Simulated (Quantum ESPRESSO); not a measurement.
## Monolayer T-ZrS2, strain -3 %: surface electronic structure

Aim: the bands that angle-resolved photoemission would see on monolayer T-ZrS2, strain -3 %, and the vacuum level.

Calculated with Quantum ESPRESSO 7.5; DFT, PBEsol, plane waves, ultrasoft GBRV pseudopotentials, scalar-relativistic.

Most raw output is cut from this account.

## Step 1: The structure

The cell holds 3 atoms: 2 S and 1 Zr. Cell: a = 3.521 Å, b = 3.521 Å, c = 17.916 Å, α = 90.0°, β = 90.0°, γ = 120.0°. It derives from ZrS2. How the cell was made: sheets cut from a layered crystal; 1 sheet; biaxial strain (%): -3. Regions: L1, 1 atom (1 S); L2, 1 atom (1 Zr); L3, 1 atom (1 S). Vacuum lies along c.

## Step 2: Relaxation

Levels and vacuum steps follow bond lengths, so the atoms are relaxed first. A dispersion term is on.

relax.in

```
&control
  calculation = 'relax'
  prefix = 'pes'
  outdir = './tmp'
  pseudo_dir = './pp'
  tprnfor = .true.
  nstep = 45
  forc_conv_thr = 0.00117
/
&system
  ibrav = 0
  nat = 3
  ntyp = 2
  ecutwfc = 40.0
  ecutrho = 200.0
  occupations = 'smearing'
  nbnd = 20
  smearing = 'fd'
  degauss = 0.00147
  vdw_corr = 'dft-d3'
  dftd3_version = 4
/
&electrons
  conv_thr = 1.8e-08
  mixing_beta = 0.3
  electron_maxstep = 120
  mixing_mode = 'local-TF'
/
&ions
/
ATOMIC_SPECIES
S 32.0600 s_pbesol_v1.4.uspp.F.UPF
Zr 91.2240 zr_pbesol_v1.uspp.F.UPF
CELL_PARAMETERS angstrom
 3.521099070 0.000000000 0.000000000
 -1.760549534 3.049361243 0.000000000
 0.000000000 0.000000000 17.915640000
ATOMIC_POSITIONS crystal
S 0.333333333 0.666666667 0.581371360
Zr 0.000000000 0.000000000 0.500000000
S 0.666666667 0.333333333 0.418628640
K_POINTS automatic
6 6 1 0 0 0
```

The run is started by

```bash
$ OMP_NUM_THREADS=1 mpirun -n 4 pw.x -nk 4 -in relax.in > relax.out
```

Elapsed: 42 s, on 4 MPI ranks of Intel Xeon Platinum 8375C at 2.90GHz (Ice Lake), shared host; 2.8 min of CPU time.

Relaxation path:

```
step  energy less that of the first step (eV)  largest force (eV/Å)
   1                                   0.0000                0.4763
   2                                  -0.0081                0.3489
   3                                  -0.0141                0.2087
   4                                  -0.0175                0.0023
   5                                  -0.0175                0.0002
```

The atoms that moved most (Å):

```
atom     dx     dy      dz  length
  S1  0.000  0.000   0.037   0.037
  S3  0.000  0.000  -0.037   0.037
```

Final coordinates:

```xyz
3
Lattice="3.5211 0.0000 0.0000 -1.7605 3.0494 0.0000 0.0000 0.0000 17.9156" Properties=species:S:1:pos:R:3
S     0.0000    2.0329   10.4525
Zr    0.0000    0.0000    8.9578
S     1.7605    1.0165    7.4632
```

A gap read on the k-mesh alone can miss the band edges.

This step gave:

| Item | Value |
| --- | --- |
| free energy | -2007.3448 eV |
| Fermi energy | -1.145 eV |
| gap on the k-mesh | 0.6288 eV |

The relaxation ends 5.8 meV an atom lower, with a largest force of 1.8e-4 eV/Å.

## Step 3: Self-consistent run

The self-consistent run comes first.

scf.in

```
&control
  calculation = 'scf'
  prefix = 'pes'
  outdir = './tmp'
  pseudo_dir = './pp'
  tprnfor = .true.
/
&system
  ibrav = 0
  nat = 3
  ntyp = 2
  ecutwfc = 40.0
  ecutrho = 200.0
  occupations = 'smearing'
  nbnd = 20
  smearing = 'fd'
  degauss = 0.00147
/
&electrons
  conv_thr = 1.8e-08
  mixing_beta = 0.3
  electron_maxstep = 120
  mixing_mode = 'local-TF'
/
ATOMIC_SPECIES
S 32.0600 s_pbesol_v1.4.uspp.F.UPF
Zr 91.2240 zr_pbesol_v1.uspp.F.UPF
CELL_PARAMETERS angstrom
 3.521099110 0.000000000 0.000000000
 -1.760549550 3.049359850 0.000000000
 0.000000000 0.000000000 17.915640980
ATOMIC_POSITIONS crystal
S 0.333333330 0.666666670 0.583427200
Zr 0.000000000 0.000000000 0.500000000
S 0.666666670 0.333333330 0.416572800
K_POINTS automatic
12 12 1 0 0 0
```

The run is started by

```bash
$ OMP_NUM_THREADS=1 mpirun -n 4 pw.x -nk 4 -in scf.in > scf.out
```

Run time: 21 s. Hardware: 4 MPI ranks; 85 s of CPU time.

This step gave:

```yaml
free_energy: -2006.7385 eV
fermi_energy: -1.149 eV
gap_on_the_k_mesh: 0.6406 eV
```

## Step 4: Planar potential and vacuum level

pp.x writes the bare plus Hartree potential and average.x takes its planar mean, whose flat part in the vacuum is the vacuum level.

pp.in

```
&inputpp
  prefix = 'pes'
  outdir = './tmp'
  filplot = 'v.dat'
  plot_num = 11
/
```

average.in

```
1
v.dat
1.0
400
3
3.779
```

The run is started by

```bash
$ OMP_NUM_THREADS=1 pp.x -in pp.in > pp.out
$ OMP_NUM_THREADS=1 average.x < average.in > average.out
```

Wall time 2.9 s (1 MPI rank).

Numbers from this step:

```
ionisation potential, upper face                                    : 6.131 eV
upper vacuum level less the lowest empty level (Kohn–Sham affinity) : 5.490 eV
ionisation potential, lower face                                    : 6.131 eV
```

From the valence-band maximum. Planar mean, electrostatic potential against z:

```
z (Å)  planar mean, electrostatic potential (eV)
    0                                       6.13
    1                                       6.13
    2                                       6.13
    3                                       6.13
    4                                       6.13
    5                                       6.12
    6                                       5.74
    7                                      -2.88
    8                                      -6.11
    9                                      -21.8
   10                                      -6.91
   11                                      -1.06
   12                                       5.84
   13                                       6.12
   14                                       6.13
   15                                       6.13
   16                                       6.13
   17                                       6.13
```

## Step 5: Bands by layer

The bands are solved at chosen points on the fixed potential, and their plane-wave coefficients give each state's share by layer.

bands.in

```
&control
  calculation = 'bands'
  prefix = 'pes'
  outdir = './tmp'
  pseudo_dir = './pp'
  verbosity = 'high'
/
&system
  ibrav = 0
  nat = 3
  ntyp = 2
  ecutwfc = 40.0
  ecutrho = 200.0
  occupations = 'smearing'
  nbnd = 20
  smearing = 'fd'
  degauss = 0.00147
/
&electrons
  conv_thr = 1.8e-08
  mixing_beta = 0.3
  electron_maxstep = 120
  mixing_mode = 'local-TF'
  diago_full_acc = .true.
/
ATOMIC_SPECIES
S 32.0600 s_pbesol_v1.4.uspp.F.UPF
Zr 91.2240 zr_pbesol_v1.uspp.F.UPF
CELL_PARAMETERS angstrom
 3.521099110 0.000000000 0.000000000
 -1.760549550 3.049359850 0.000000000
 0.000000000 0.000000000 17.915640980
ATOMIC_POSITIONS crystal
S 0.333333330 0.666666670 0.583427200
Zr 0.000000000 0.000000000 0.500000000
S 0.666666670 0.333333330 0.416572800
K_POINTS crystal
48
 0.33333333 0.33333333 0.00000000 1
 0.31666667 0.31666667 0.00000000 1
 0.30000000 0.30000000 0.00000000 1
 0.28333333 0.28333333 0.00000000 1
 0.26666667 0.26666667 0.00000000 1
 0.25000000 0.25000000 0.00000000 1
 ! [... 40 more points ...]
 0.36666667 0.26666667 0.00000000 1
 0.35000000 0.30000000 0.00000000 1
```

The run is started by

```bash
$ OMP_NUM_THREADS=1 mpirun -n 4 pw.x -nk 4 -in bands.in > bands.out
```

Elapsed: 20 s, on 4 MPI ranks.

A(k,E), total over k along the path and E. Zero: valence-band maximum.

Ten even steps from '_' (0.0 eV⁻¹) to '@' (4.5 eV⁻¹), each cell a mean:
```
____--------==**##++==..__..----::::--______________________
______----::____________________..________::------::________
__----____::--::______________________==++++--==--==****::__
##==..________..--..____________::++**--______________..++%%
--==++++==--..____::--------==**++..____________________::--
______..--==++########**++++++::____________________..--____
______________________::==::..::----::____________::::______
______________________________________------------__________
______________________--**--________________________________
______________....::++==..==++==::__________________________
________::----::==**==::..::==++++##****++==----::__________
__..--::..__::--::..__..::..__..::______::--====++##==--::__
@@##==--==**++--..______________::::______________..--++##@@
__::++##++::..::--====**##**====--++**++**####**####**++::__
----..____--##----==--______::==----====------------::..----
##**++++**==--++==::__________..--------..__________..--**##
____..____________..----==----..______..----______..==--____
____________________________________________------::________
____________________________________________________________
____________________________________________________________
____________________________________________________________
____________________________________________________________
```
Columns: k along the path (Å⁻¹) from 0 to 2.81; rows upwards: E (eV) from -7.38 to 4.91.

A(k,E), top over k along the path and E. Zero: valence-band maximum.

Values in eV⁻¹, 12 rows by 16 columns, each cell a mean:
```
0.02 0.19 0.24 0.26 0.45 0.30 0.07 0.20 0.27 0.21 0.04 0.04 0.06 0.05 0.04 0.02
0.23 0.05 0.04 0.11 0.10 0.01 0.01 0.01 0.02 0.19 0.21 0.10 0.03 0.06 0.16 0.27
0.17 0.28 0.31 0.25 0.27 0.25 0.24 0.25 0.33 0.12 0.01 0.00 0.00 0.01 0.06 0.12
0.01 0.01 0.02 0.08 0.12 0.18 0.17 0.17 0.15 0.15 0.13 0.03 0.02 0.17 0.11 0.01
0.00 0.01 0.01 0.01 0.01 0.08 0.57 0.27 0.02 0.02 0.06 0.16 0.18 0.05 0.01 0.01
0.01 0.03 0.24 0.30 0.43 0.69 0.23 0.56 0.66 0.57 0.50 0.36 0.31 0.11 0.02 0.01
0.65 0.42 0.33 0.51 0.33 0.07 0.14 0.07 0.23 0.10 0.11 0.31 0.34 0.57 0.50 0.70
0.34 0.71 0.52 0.33 0.29 0.38 0.36 0.35 0.32 0.52 0.51 0.58 0.77 0.68 0.63 0.32
0.66 0.46 0.44 0.42 0.37 0.21 0.17 0.19 0.28 0.35 0.42 0.24 0.06 0.16 0.42 0.68
0.01 0.02 0.01 0.01 0.01 0.02 0.07 0.04 0.01 0.01 0.02 0.23 0.25 0.25 0.14 0.01
0.00 0.00 0.00 0.00 0.00 0.00 0.00 0.00 0.00 0.00 0.00 0.00 0.01 0.01 0.00 0.00
0.00 0.00 0.00 0.00 0.00 0.00 0.00 0.00 0.00 0.00 0.00 0.00 0.00 0.00 0.00 0.00
```
Columns: k along the path (Å⁻¹) from 0 to 2.81; rows upwards: E (eV) from -7.38 to 4.91.

A(k,E), middle over k along the path and E. Zero: valence-band maximum.

Ten even steps from '_' (0.00 eV⁻¹) to '@' (1.88 eV⁻¹), each cell a mean:
```
____::::::----++**==--..__..----::::::______________________
____..++**==____________________..________::++++++--..______
__==++..__--==::______________________++%%%%**##**##@@%%--__
@@==..________..--..____________::**%%==..____________..**@@
==++++++==--..____::::::::::::++++::____________________--==
______..--==++######%%##**##**--____________________..::____
______________________::++--::::----::____________::..______
______________________________________--::::::::::__________
____________________________________________________________
____________________..______....____________________________
__________..____..::....____....::::::::....________________
______________....________________________......::::....____
==--::::..::::..__________________..________________..::--++
__..::----..__..::----++**++----::::----==------------::..__
....______::==::----::______::--::::::::............____....
::::::::--::::==--::__________..------::______________..::::
__________________..----------..________::::________....____
____________________________________________........________
____________________________________________________________
____________________________________________________________
____________________________________________________________
____________________________________________________________
```
Columns: k along the path (Å⁻¹) from 0 to 2.81; rows upwards: E (eV) from -7.38 to 4.91.

Peaks of A(k,E) at the labelled points: for each region the eleven nearest the zero at most, each over 6 % of that point's highest, and the highest may be left out; weight and spread sum the levels within three half widths or 0.3 eV, so near peaks share levels. Peaks of the spectral function, the first 40 of 62 rows:

```
point  weight on  E (eV)  A (1/eV)  weight near the peak  rms spread of levels (eV)
    K      total   -3.66     12.95                     3                      0.092
    K      total   -3.48      7.07                     3                      0.092
    K      total   -2.18     12.62                     3                      0.132
    K      total    -1.9     6.604                     3                      0.132
    K      total     2.6     6.381                     1                          0
    K      total    3.06     12.73                     2                          0
    K        top   -3.66     3.649                 0.888                      0.094
    K        top   -3.48     2.275                 0.888                      0.094
    K        top   -2.18     3.422                 0.929                      0.138
    K        top    -1.9     2.528                 0.929                      0.138
    K        top     2.6     0.533                 0.082                          0
    K        top    3.06     1.968                  0.31                          0
    K     middle   -3.66     2.104                 0.439                      0.085
    K     middle   -3.48     0.835                 0.439                      0.085
    K     middle   -2.18     3.434                   0.6                      0.076
    K     middle   -1.92     0.407                   0.6                      0.076
    K     middle     2.6      3.35                 0.526                          0
    K     middle    3.06     6.345                 0.997                          0
    Γ      total    -4.3     6.384                     1                          0
    Γ      total   -2.68      12.7                     2                          0
    Γ      total   -1.28     6.301                     1                          0
    Γ      total       0     12.59                     2                          0
    Γ      total    1.58     12.79                     2                          0
    Γ      total     2.2     6.383                     1                          0
    Γ        top    -4.3     1.479                 0.232                          0
    Γ        top   -2.68     2.327                 0.366                          0
    Γ        top   -1.28     1.746                 0.277                          0
    Γ        top       0     4.411                 0.702                          0
    Γ        top    1.58     0.957                 0.148                          0
    Γ        top     2.2     1.447                 0.228                          0
    Γ     middle    -4.3     2.636                 0.413                          0
    Γ     middle   -2.68     4.538                 0.715                          0
    Γ     middle   -1.28     1.117                 0.177                          0
    Γ     middle       0     0.704                  0.11                          0
    Γ     middle    1.58      7.32                 1.148                          0
    Γ     middle     2.2     1.597                 0.246                          0
    M      total   -4.78     6.372                     1                          0
    M      total   -3.16     6.482                     1                          0
    M      total   -2.76     7.032                     2                      0.076
    M      total   -2.62     7.059                     2                      0.076
```

States with weight above 0.08 nearest the zero at K of the zone, within the window kept, -4.8 to 4.9 eV (levels that the program groups as degenerate share a row):

```
E (eV)  weight, total  weight, top  weight, middle
 -3.67           2.00         0.56            0.33
 -3.48           1.00         0.33            0.11
 -2.19           2.00         0.54            0.55
 -1.91           1.00         0.39            0.05
  2.59           1.00         0.08            0.53
  3.06           2.00         0.31            1.00
```

States with weight above 0.08 nearest the zero at Γ of the zone, within the window kept, -4.8 to 4.9 eV (levels that the program groups as degenerate share a row):

```
E (eV)  weight, total  weight, top  weight, middle
 -4.30           1.00         0.23            0.41
 -2.69           2.00         0.37            0.71
 -1.29           1.00         0.28            0.18
  0.00           2.00         0.70            0.11
  1.57           2.00         0.15            1.15
  2.20           1.00         0.23            0.25
```

States with weight above 0.08 nearest the zero at M of the zone, within the window kept, -4.8 to 4.9 eV (levels that the program groups as degenerate share a row):

```
E (eV)  weight, total  weight, top  weight, middle
 -4.79           1.00         0.27            0.21
 -3.16           1.00         0.35            0.11
 -2.77           1.00         0.27            0.28
 -2.62           1.00         0.26            0.16
 -1.48           1.00         0.30            0.20
 -0.95           1.00         0.35            0.08
  0.64           1.00         0.21            0.30
  3.69           1.00         0.02            0.81
  4.16           1.00         0.06            0.62
```

## Step 6: Summary of results

```yaml
ionisation_potential: 6.13 eV
electron_affinity_kohn_sham: 5.49 eV
```

What this shows: The valence top of monolayer T-ZrS2, strain -3 % lies 6.13 eV below the vacuum and the lowest empty level 5.49 eV. The gap on the path is indirect, from Γ to M. The strain counts from the parent's lattice, not from this functional's own. The affinity uses the Kohn–Sham gap, which is too small, so the true affinity is lower and the true ionisation potential usually higher.

[Logs are printed without paths, hosts, clocks, repeated set-up lines and the standing remarks that a program may print on its own settings, such as how far it seeks lower states.]

[Hosts, paths, dates, database ids (printed as entryN), source tags and the programs' standing remarks are cut or masked in the printed files.]

[Maps of the electrostatic potential energy from the unnamed code leave out the sawtooth potential of an applied field or a dipole correction, so their vacuum need not be flat; work functions include it.]
